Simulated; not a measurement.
## CoSi: does it carry moments?

Aim: find out whether CoSi keeps magnetic moments.

Method: PBE with U = 3.15 eV on Co d, ortho-atomic projectors; plane waves, U on orthogonalised atomic orbitals unless named otherwise, collinear spin, no spin–orbit coupling.

The database entry behind the starting cell differs from later determinations by our own check (0.1 to 0.3 % short, probably kX units), so it need not match the best structure at ambient conditions.

### 1. Starting point

It takes space group P2_13 (No. 198, cubic). Conventional cell: a = 4.438 Å, b = 4.438 Å, c = 4.438 Å, α = 90.00°, β = 90.00°, γ = 90.00°. Co has 7 Si at 2.28 to 2.47 Å nearest. Si has 7 Co at 2.28 to 2.47 Å nearest. Farther neighbours are not listed.

Coordinates:

```cif
data_structure
_symmetry_space_group_name_H-M 'P2_13'
_symmetry_Int_Tables_number 198
_cell_length_a 4.4380
_cell_length_b 4.4380
_cell_length_c 4.4380
_cell_angle_alpha 90.000
_cell_angle_beta 90.000
_cell_angle_gamma 90.000
_cell_volume 87.41
loop_
_atom_site_label
_atom_site_type_symbol
_atom_site_symmetry_multiplicity
_atom_site_Wyckoff_symbol
_atom_site_fract_x
_atom_site_fract_y
_atom_site_fract_z
_atom_site_occupancy
Co1 Co 4 a 0.14000 0.14000 0.14000 1
Si1 Si 4 a 0.84300 0.84300 0.84300 1
```

### 2. A first run with parallel moments

One run in the crystal's own cell, under PBE with U = 3.15 eV on Co d, ortho-atomic projectors, shows which elements keep a moment. Transition or f elements with 0.3 μB or more enter the spin model; moments induced on other atoms do not.

File input.yaml:

```yaml
crystal:
  lattice:
    - [4.438, 0.0, 0.0]
    - [0.0, 4.438, 0.0]
    - [0.0, 0.0, 4.438]
  atoms:
    - { symbol: Co, position: [0.14, 0.14, 0.14], spin: 2.0 }
    - { symbol: Co, position: [0.36, 0.86, 0.64], spin: 2.0 }
    - { symbol: Co, position: [0.64, 0.36, 0.86], spin: 2.0 }
    - { symbol: Co, position: [0.86, 0.64, 0.36], spin: 2.0 }
    - { symbol: Si, position: [0.843, 0.843, 0.843] }
    - { symbol: Si, position: [0.657, 0.157, 0.343] }
    - { symbol: Si, position: [0.343, 0.657, 0.157] }
    - { symbol: Si, position: [0.157, 0.343, 0.657] }
magnetization:
  spin_polarized: true
kpoints:
  mp_grid: { grid: [7, 7, 7] }
hamiltonian:
  xc: pbe
  hubbard:
    sites: [{ species: Co, l: d, u_eff: 3.15 }]
    projectors: ortho-atomic
scf:
  occupations: { method: fermi_dirac, width: 0.1 }
output:
  eigenvalues: true
```

Run with:

```
> dft run input.yaml --threads 4 --pin off --max-ram 14336MiB --backend cpu --events-out ev --progress --plain --runs-dir out
```

Numbers of over 12 decimals in the logs are rounded to 6 here.

The log of the run:

```text
Engine: dft, aarch64-unknown-linux-gnu
Pseudopotentials: kind: paw
Pseudopotential: Co, paw, valence charge 17, recommended cutoff 420 eV (normal), Co.paw
Pseudopotential: Si, paw, valence charge 4, recommended cutoff 420 eV (normal), Si.paw
Functional definition: PBE
  parameter kappa = 0.804
  parameter beta = 0.066725
  exchange = pbe_x(kappa = kappa, mu = beta*pi^2/3)
  correlation = pbe_c(beta = beta)
Crystal: 8 atoms, lattice volume = 87.410 Å³
Basis set: ecut = 420 eV, 1743 PW (Γ)
Bands: 56, of which v1, the nominal top of the filled ones, is band 42 counted from 1 (41 counted from 0)
Symmetry: 12 space group operations
Space group: P213 (ITA 198), of the structure as read, at distance tolerance 4.4e-5 Å
Magnetic group: BNS 198.9 (UNI 1511), of the structure as read, at distance tolerance 4.4e-5 Å
k-points: 24 of 343 (time reversal used)
Non-local potential: Co, projectors of the file, l = 0: 3, l = 1: 2, l = 2: 3, l = 3: 1
Non-local potential: Si, projectors of the file, l = 0: 2, l = 1: 2, l = 2: 2
PAW form: soft (Blöchl's): semilocal exchange-correlation on the pseudo side does not see the compensation charge
PAW one-centre angular grid: Co, 590 points (default); XC on 64 Gauss nodes
PAW one-centre angular grid: Si, 110 points (default); XC on 64 Gauss nodes
Initial density: superposition of atomic densities (chi_scale 0.1, normalization cell)
Starting moments: Σ|m| = 8 μB on 4 of 8 sites
Initial wavefunctions: pseudopotential atomic-orbital guess
Functional: x = pbe(κ = 0.804, μ = 0.219515), c = pbe(β = 0.066725)
SCF iter   1: F=—  HF=-23041.919154 eV  |F-HF|=—  |Δ(HF+E_count)|=         —  Δρ=1.27e-1 (↑4.68e-2 ↓1.27e-1)  dr2=1.02e1  dr2_m=5.32e0  M=2.960 μB ∫|m|=4.554 μB  β_m=0.30  ethr=3.10e-3  ⟨swp⟩=7.1  Hψ=10472  notcnv=0  defer=5
preconditioner: auto → Kerker (q_TF=auto, 2.710 Å⁻¹)  [metal: Δε(μ)=0.027 eV  Ē_g=8.843 eV  σ=0.100 eV  W_gap=0.07  n_scr=26 (ndim 8)  ℏωp=28.6 eV  f_vac=0.000  D(μ)=4.39/eV (n_scr^D=32)]
spin=Collinear: Kerker preconditioning applied to the charge; magnetization (m = ρ↑ − ρ↓) channel mixes plain (no charge-response kernel on spin).
SCF iter   2: F=—  HF=-23042.328668 eV  |F-HF|=—  |Δ(HF+E_count)|=   4.10e-1  Δρ=6.42e-2 (↑6.42e-2 ↓5.72e-2)  dr2=1.84e0  dr2_m=2.59e0  M=3.045 μB ∫|m|=4.611 μB  β_m=0.30  ethr=3.10e-3  ⟨swp⟩=2.0  Hψ=4472  notcnv=0  defer=171
SCF iter   3: F=—  HF=-23042.718976 eV  |F-HF|=—  |Δ(HF+E_count)|=   3.90e-1  Δρ=5.35e-2 (↑4.66e-2 ↓5.35e-2)  dr2=1.38e0  dr2_m=1.82e0  M=2.835 μB ∫|m|=4.287 μB  β_m=0.30  ethr=2.19e-3  ⟨swp⟩=2.0  Hψ=3050  notcnv=0  defer=171
[...]
k-points: 172 of 343 (time reversal used)
Starting moments: Σ|m| = 12 μB on 4 of 8 sites
[...]
spin=Collinear: Kerker preconditioning applied to the charge; magnetization (m = ρ↑ − ρ↓) channel mixes plain (no charge-response kernel on spin).
[...]
an SCF from ferromagnetic starting moments (3.00, 3.00, 3.00, 3.00, 0.00, 0.00, 0.00, 0.00 Bohr magnetons, atom by atom) was given up at its iteration 41, 0.01 meV above the state that the run had reached, since its moments had collapsed: that state stands; the SCF set out from the atoms and, under a Hubbard term, can stand on another filling of the shells than the run's state, so that by this SCF it is not known whether that order lies lower
WARN: the starting moments were not kept: the SCF closed with an absolute magnetisation of 4.2e-5 μB, where they sum to 8 μB in size (4 sites). That is at most 0.1 of that sum. Measured as dr2_m measures the in/out step, that magnetisation stands 7.6e-10 eV from none, at or under the dr2_threshold of 1.0e-7 eV: it is no larger than a step whose dr2_m would equal this threshold. The system may hold no moment; this SCF [...]
SCF converged after 61 iterations
Magnetization: -0.0000 μB (42.0000 up, 42.0000 down)
Absolute magnetization: 0.0000 μB (∫|ρ↑−ρ↓|, with the PAW one-centre terms)
Spin contamination: 0.0000 ħ² per cell (⟨S²⟩ above its minimum at these occupations)
Per-site moments (μB) at R_I (Å): [(-8.017373030642654e-6, 0.941734), (-8.017373030689769e-6, 0.941734), (-8.017373030822861e-6, 0.941734), (-8.017373030915817e-6, 0.941734), (8.857247985250984e-7, 0.941734), (8.857247981180285e-7, 0.941734), (8.857247982892952e-7, 0.941734), (8.857247986153393e-7, 0.941734)]
Free energy (F): -23043.391233 eV
Harris-Foulkes:  -23043.391233 eV  (|F-HF|=1.12e-8)
Internal energy: -23043.320870 eV  (E = F + TS)
E sigma→0 (E₀):  -23043.356052 eV
Entropy (-TS):   -0.070362 eV (-8.795 meV/atom)
Fermi energy:    16.411521 eV
--- Per-component energies (eV) ---
  E_band       = -950.392438
  E_kinetic    = 2012.918737
  E_local      = -14304.788905  (includes V_loc(G=0)·N_el)
  E_nonlocal   = 1936.258751
  E_hartree    = 6230.076502
  E_xc         = -868.038194
  E_vxc        = -1023.468591  (∫ρ·V_xc dr)
  E_hubbard    = 9.126938  (on-site DFT+U / exact-exchange correction)
  E_vhub       = -33.626734  (the Hubbard potential's part of the band-sum identity)
  E_paw        = -8129.722282  (= ΣΔE_a)
  E_vpaw       = -1997.820761  (= ΣTr[D̂ρ^β])
  E_aug_tail   = 0.000385  (compensation charges beyond the density's cutoff)
  E_ewald      = -9929.152802
  E_smearing   = -0.070362  (= −TS)
  E_closure    = 0.000000  (closes the sum)
  Σ components = -23043.391233   (vs F -23043.391233, Δ=0.00e0)
--- Band table (eV; the first three rows and the last of 48) ---
  k-point 0 ↑: bands = [... 38 lower, 15.3447, 15.3447, 16.2747, 16.2747, 16.2747, 18.9071, 18.9071, 18.9071, ... 10 higher]
  k-point 1 ↑: bands = [... 38 lower, 15.3527, 15.5317, 16.0502, 16.2199, 16.6810, 18.3290, 18.5040, 18.8556, ... 10 higher]
  k-point 2 ↑: bands = [... 38 lower, 15.3909, 15.5946, 15.8968, 16.0633, 17.2335, 17.9590, 17.9809, 18.2589, ... 10 higher]
  k-point 23 ↓: bands = [... 38 lower, 14.9225, 14.9661, 15.9629, 16.0136, 16.2886, 16.3615, 20.5760, 21.1315, ... 10 higher]
Occupation matrices written to <dir>
```

Wall time 5 min (4 threads of Arm Neoverse V1, shared host); peak memory 1.5 GiB.

Reading the cycles: dr2 is the Hartree energy of the density residual (eV), the measure of convergence; HF is the Harris–Foulkes estimate of the energy, which meets the free energy F at convergence.

No atom keeps a moment above 0.05 μB.

The run ends non-magnetic; no element reaches 0.3 μB.

### 3. Parallel+++ start

The parallel start is run again with a narrower occupation width, which is kinder to small moments.

Changes to input.yaml since step 2:

```diff
@@ -24,3 +24,3 @@
 scf:
-  occupations: { method: fermi_dirac, width: 0.1 }
+  occupations: { method: fermi_dirac, width: 0.08 }
 output:
```

The log of the run:

```text
[...]
Crystal: 8 atoms, lattice volume = 87.410 Å³
Basis set: ecut = 420 eV, 1743 PW (Γ)
Bands: 56, of which v1, the nominal top of the filled ones, is band 42 counted from 1 (41 counted from 0)
[... 1 set-up line left out ...]
[...]
k-points: 24 of 343 (time reversal used)
[...]
Starting moments: Σ|m| = 8 μB on 4 of 8 sites
[...]
SCF iter   1: F=—  HF=-23041.893233 eV  |F-HF|=—  |Δ(HF+E_count)|=         —  Δρ=1.27e-1 (↑4.67e-2 ↓1.27e-1)  dr2=1.02e1  dr2_m=5.30e0  M=2.972 μB ∫|m|=4.557 μB  β_m=0.30  ethr=3.10e-3  ⟨swp⟩=6.9  Hψ=10380  notcnv=0  defer=10
[...]
SCF iter  62: F=-23043.379247 eV  HF=-23043.379247 eV  |F-HF|=2.85e-9  |Δ(HF+E_count)|=   7.28e-9  Δρ=1.12e-6 (↑1.04e-6 ↓1.12e-6)  dr2=3.28e-9  dr2_m=1.21e-12  M=0.000 μB ∫|m|=0.000 μB  ethr=5.69e-11  ⟨swp⟩=1.0  Hψ=6181  notcnv=0
SCF 1 converged in 62 iterations: F = -23043.379247 eV  dr2 = 3.28e-9
[...]
Bands: 58, of which v1, the nominal top of the filled ones, is band 42 counted from 1 (41 counted from 0)
Symmetry: 1 space group operations
k-points: 172 of 343 (time reversal used)
Starting moments: Σ|m| = 12 μB on 4 of 8 sites
[...]
SCF converged after 62 iterations
Magnetization: 0.0000 μB (42.0000 up, 42.0000 down)
Absolute magnetization: 0.0000 μB (∫|ρ↑−ρ↓|, with the PAW one-centre terms)
[...]
Per-site moments (μB) at R_I (Å): [(1.0049043575561732e-6, 0.941734), (1.0049043571537843e-6, 0.941734), (1.0049043573453196e-6, 0.941734), (1.0049043572059213e-6, 0.941734), (-1.428359147409446e-7, 0.941734), (-1.4283591466132304e-7, 0.941734), (-1.4283591480958845e-7, 0.941734), (-1.4283591483589177e-7, 0.941734)]
Free energy (F): -23043.379247 eV
[...]
Internal energy: -23043.339175 eV  (E = F + TS)
E sigma→0 (E₀):  -23043.359211 eV
Entropy (-TS):   -0.040072 eV (-5.009 meV/atom)
Fermi energy:    16.386112 eV
[...]
--- Band table (eV; the first three rows and the last of 48) ---
  k-point 0 ↑: bands = [... 38 lower, 15.3446, 15.3446, 16.2741, 16.2741, 16.2741, 18.9076, 18.9076, 18.9076, ... 10 higher]
  k-point 1 ↑: bands = [... 38 lower, 15.3526, 15.5315, 16.0497, 16.2193, 16.6805, 18.3293, 18.5045, 18.8555, ... 10 higher]
  k-point 2 ↑: bands = [... 38 lower, 15.3910, 15.5943, 15.8967, 16.0627, 17.2334, 17.9593, 17.9810, 18.2588, ... 10 higher]
  k-point 23 ↓: bands = [... 38 lower, 14.9233, 14.9668, 15.9628, 16.0135, 16.2889, 16.3618, 20.5758, 21.1314, ... 10 higher]
Occupation matrices written to <dir>
```

It took 6.4 min on 4 threads; peak memory 1.6 GiB; 25 min of CPU time.

No atom keeps a moment above 0.05 μB.

The run ends non-magnetic.

### 4. Compensated q=(0,1/2,1/2) +−+−+−+− start

Some crystals lose a parallel moment but keep an opposed one, so this pattern is tried.

File input.yaml:

```yaml
crystal:
  lattice:
    - [4.438, 0.0, 0.0]
    - [0.0, 8.876, 0.0]
    - [0.0, 4.438, 4.438]
  atoms:
    - { symbol: Co, position: [0.14, 0.0, 0.14], spin: 2.0 }
    - { symbol: Co, position: [0.14, 0.5, 0.14], spin: -2.0 }
    - { symbol: Co, position: [0.36, 0.11, 0.64], spin: 2.0 }
    - { symbol: Co, position: [0.36, 0.61, 0.64], spin: -2.0 }
    - { symbol: Co, position: [0.64, 0.75, 0.86], spin: 2.0 }
    - { symbol: Co, position: [0.64, 0.25, 0.86], spin: -2.0 }
    - { symbol: Co, position: [0.86, 0.14, 0.36], spin: 2.0 }
    - { symbol: Co, position: [0.86, 0.64, 0.36], spin: -2.0 }
    - { symbol: Si, position: [0.843, 0.0, 0.843] }
    - { symbol: Si, position: [0.843, 0.5, 0.843] }
    - { symbol: Si, position: [0.657, 0.907, 0.343] }
    - { symbol: Si, position: [0.657, 0.407, 0.343] }
    - { symbol: Si, position: [0.343, 0.25, 0.157] }
    - { symbol: Si, position: [0.343, 0.75, 0.157] }
    - { symbol: Si, position: [0.157, 0.843, 0.657] }
    - { symbol: Si, position: [0.157, 0.343, 0.657] }
magnetization:
  spin_polarized: true
kpoints:
  mp_grid: { grid: [7, 7, 7] }
hamiltonian:
  xc: pbe
  hubbard:
    sites: [{ species: Co, l: d, u_eff: 3.15 }]
    projectors: ortho-atomic
scf:
  occupations: { method: fermi_dirac, width: 0.08 }
output:
  eigenvalues: true
  write_density: true
  write_potential: true
  elf: true
  volumetric_format: npy
```

The log of the run:

```text
[... 9 set-up lines left out ...]
Crystal: 16 atoms, lattice volume = 174.820 Å³
Basis set: ecut = 420 eV, 3435 PW (Γ)
[...]
iter 42 did not close the SCF: its close was put off for a magnetic moment that had not settled (scf_convergence_deferred on its scf_iter line)
SCF iter  42: F=-46086.758713 eV  HF=-46086.758713 eV  |F-HF|=5.94e-9  |Δ(HF+E_count)|=  8.15e-10  Δρ=1.21e-6 (↑1.21e-6 ↓1.21e-6)  dr2=6.79e-9  dr2_m=3.72e-10  M=0.000 μB ∫|m|=0.000 μB  β_m=0.87  ethr=2.95e-12  ⟨swp⟩=1.0  Hψ=43011  notcnv=0
SCF iter  43: F=-46086.758713 eV  HF=-46086.758713 eV  |F-HF|=2.28e-8  |Δ(HF+E_count)|=   1.86e-9  Δρ=2.14e-6 (↑2.14e-6 ↓2.14e-6)  dr2=2.45e-8  dr2_m=1.60e-10  M=0.000 μB ∫|m|=0.000 μB  ethr=2.95e-12  ⟨swp⟩=1.0  Hψ=43576  notcnv=0
SCF 1 converged in 43 iterations: F = -46086.758713 eV  dr2 = 2.45e-8
[...]
```

The job ended after 17 min (4 threads; peak memory 6.4 GiB).

The run was stopped unfinished when the time set aside for it ran out, so what it printed is not taken as a result.

### 5. Compensated ++−− start

Some crystals lose a parallel moment but keep an opposed one, so this pattern is tried.

input.yaml, the sections that differ from step 4:

```yaml
crystal:
  lattice:
    - [4.438, 0.0, 0.0]
    - [0.0, 4.438, 0.0]
    - [0.0, 0.0, 4.438]
  atoms:
    - { symbol: Co, position: [0.14, 0.14, 0.14], spin: 2.0 }
    - { symbol: Co, position: [0.36, 0.86, 0.64], spin: 2.0 }
    - { symbol: Co, position: [0.64, 0.36, 0.86], spin: -2.0 }
    - { symbol: Co, position: [0.86, 0.64, 0.36], spin: -2.0 }
    - { symbol: Si, position: [0.843, 0.843, 0.843] }
    - { symbol: Si, position: [0.657, 0.157, 0.343] }
    - { symbol: Si, position: [0.343, 0.657, 0.157] }
    - { symbol: Si, position: [0.157, 0.343, 0.657] }
output:
  eigenvalues: true
# magnetization, kpoints, hamiltonian, scf: as in step 4
```

The log of the run:

```text
[...]
Crystal: 8 atoms, lattice volume = 87.410 Å³
Basis set: ecut = 420 eV, 1743 PW (Γ)
Bands: 56, of which v1, the nominal top of the filled ones, is band 42 counted from 1 (41 counted from 0)
Symmetry: 2 space group operations
[...]
k-points: 100 of 343 (time reversal used)
[...]
Starting moments: Σ|m| = 8 μB on 4 of 8 sites
[...]
k-point 1 ↑: bands = [... 38 lower, 15.3526, 15.5315, 16.0497, 16.2193, 16.6805, 18.3293, 18.5045, 18.8555, ... 10 higher]
  k-point 2 ↑: bands = [... 38 lower, 15.3910, 15.5943, 15.8967, 16.0627, 17.2333, 17.9593, 17.9810, 18.2588, ... 10 higher]
  k-point 99 ↓: bands = [... 38 lower, 15.1069, 15.1359, 16.0395, 16.1526, 16.8241, 17.0176, 18.7200, 18.9014, ... 10 higher]
Occupation matrices written to <dir>
[key lines of the parts left out:]
SCF converged after 31 iterations
Magnetization: 0.0000 μB (42.0000 up, 42.0000 down)
Free energy (F): -23043.379247 eV
Fermi energy:    16.386115 eV
```

Elapsed: 4.7 min, on 4 threads; peak memory 1.6 GiB.

No atom keeps a moment above 0.05 μB.

The run ends non-magnetic.

### 6. What came out

| Property | Result |
| --- | --- |
| start “parallel ++++” | non-magnetic |
| start “compensated ++−−” | non-magnetic |

In words: CoSi keeps no moment at this level from any start that finished.

[Logs and program files are shortened in this print: banners, set-up blocks, solver, clock and traceback lines can be left out without a mark of their own.]

[Logs are printed without paths, hosts, clocks, repeated set-up lines and the standing remarks that a program may print on its own settings, such as how far it seeks lower states.]

[Hosts, paths, dates, database ids (printed as entryN), source tags and the programs' standing remarks are cut or masked in the printed files.]

[Where a cell is said to come from a database of computed structures, the database is the Materials Project.]
